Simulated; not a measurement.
### Effective band structure of PrPdSb

The structure is hexagonal, space group P6_3/mmc (No. 194). Conventional cell: a = 4.598 Å, b = 4.598 Å, c = 8.153 Å, α = 90.00°, β = 90.00°, γ = 120.00°. Nearest to Pr lie 6 Sb at 3.35 Å and 6 Pd at 3.35 Å. Nearest to Sb lie 3 Pd at 2.65 Å and 6 Pr at 3.35 Å. Nearest to Pd lie 3 Sb at 2.65 Å and 6 Pr at 3.35 Å. Farther neighbours are not listed.

```xyz
6
Lattice="4.5976 0.0000 0.0000 -2.2988 3.9817 0.0000 0.0000 0.0000 8.1527" Properties=species:S:1:pos:R:3 pbc="T T T"
Pr    0.0000    0.0000    0.0000
Pr    0.0000    0.0000    4.0764
Sb    2.2988    1.3272    2.0382
Sb    0.0000    2.6545    6.1146
Pd    2.2988    1.3272    6.1146
Pd    0.0000    2.6545    2.0382
```

| Property | Result |
| --- | --- |
| method | DFT, LDA+U, plane-wave PAW, default files, scalar-relativistic |
| program | unnamed code |
| settings of one run | cutoff 420 eV, 12×12×4 k-mesh, Fermi-Dirac occupations, smearing width 0.05 eV, collinear spin, photon energies (21.2, 40.8, 1486.7, 5414.7) eV, gaussian fwhm 0.15 eV, lorentzian fwhm at zero 0.1 eV, lorentzian slope 0.05 eV per eV, sample temperature 300 K, light linear, analyser angle 54.7 deg from the beam (unpolarised) or the polarisation (linear), emission gaussian fwhm 0.8 eV, DOS k mesh 12×12×6, DOS method tetrahedron, spectral half width 0.08 eV, supercell matrix ([1, 0, 0], [0, 1, 0], [0, 0, 2]), paw, PAW set soft 2, starting moments 2 2 0 0 0 0 μB |
| cost | 2 runs, 13 min in all on 4 threads of Intel Xeon Platinum 8259CL at 2.50GHz (Skylake/Cascade Lake), shared host (the runs of this entry) |
| notes | In doubt: a part-filled 4f shell, where there is one, can sit in one of many states, so energies may not be the lowest and differences between runs may mislead; derivatives with an open 4f shell can jump between states, which bears on forces and vibrations. The run is spin-polarised, with a total moment of 4.14 μB a cell (absolute 4.29). The program’s warnings: filled band counts differ across k points, given moment on shells and moment headroom below auto. At 1486.7 eV the valence spectrum has its highest listed peaks within 13 eV at 0.9 eV (Pd 4d), 3.0 eV (Pd 4d), 3.6 eV (Pd 4d) and 4.8 eV (Pr 4f), and the deeper Sb 4d line at 28.6 eV is higher still (without the spin–orbit splitting that a measurement shows). Band theory can’t give the multiplets or the screened and unscreened peaks that open f shells show in photoemission, so the f part is a rough guide. Spin–orbit coupling is left out, which matters for the heavy atoms here. |
| least gap of the main run, on its meshes and path | under 0.05 eV or none |
| weight of the stored levels near the edges (6 eV each way at most) held by levels of under half a state | 26 %, in 11.1 levels a point |
| strongest listed peak within 13 eV of the zero, at 1486.7 eV | 3.0 eV binding, mostly Pd 4d |
| strongest listed peak within 13 eV of the zero, at 21.2 eV | 3.0 eV binding, mostly Pd 4d |
| Pr 4f centre of the filled part | -4.67 eV (2.1 states an atom) |

In PrPdSb, 29 % of the unfolded weight of the stored levels near the edges (6 eV each way at most) lies in levels of weight 0.8 or more, which follow one band of the small cell, and 26 % in levels under 0.5 (counting the strongest levels, 40 or so a point); close or degenerate levels can share a band's weight without a visible splitting, and the cell has no clear gap on its mesh. At 21.2 eV the valence spectrum has its highest listed peaks within 10.8 eV at 0.9 eV (mixed, Pd 4d leading), 3.0 eV (Pd 4d), 3.6 eV (Pd 4d) and 4.7 eV (Pd 4d).

[Logs are printed without paths, hosts, clocks, repeated set-up lines and the standing remarks that a program may print on its own settings, such as how far it seeks lower states.]

[Hosts, paths, dates, database ids (printed as entryN), source tags and the programs' standing remarks are cut or masked in the printed files.]

[Maps of the electrostatic potential energy from the program leave out the sawtooth potential of an applied field or a dipole correction, so their vacuum need not be flat; work functions include it.]
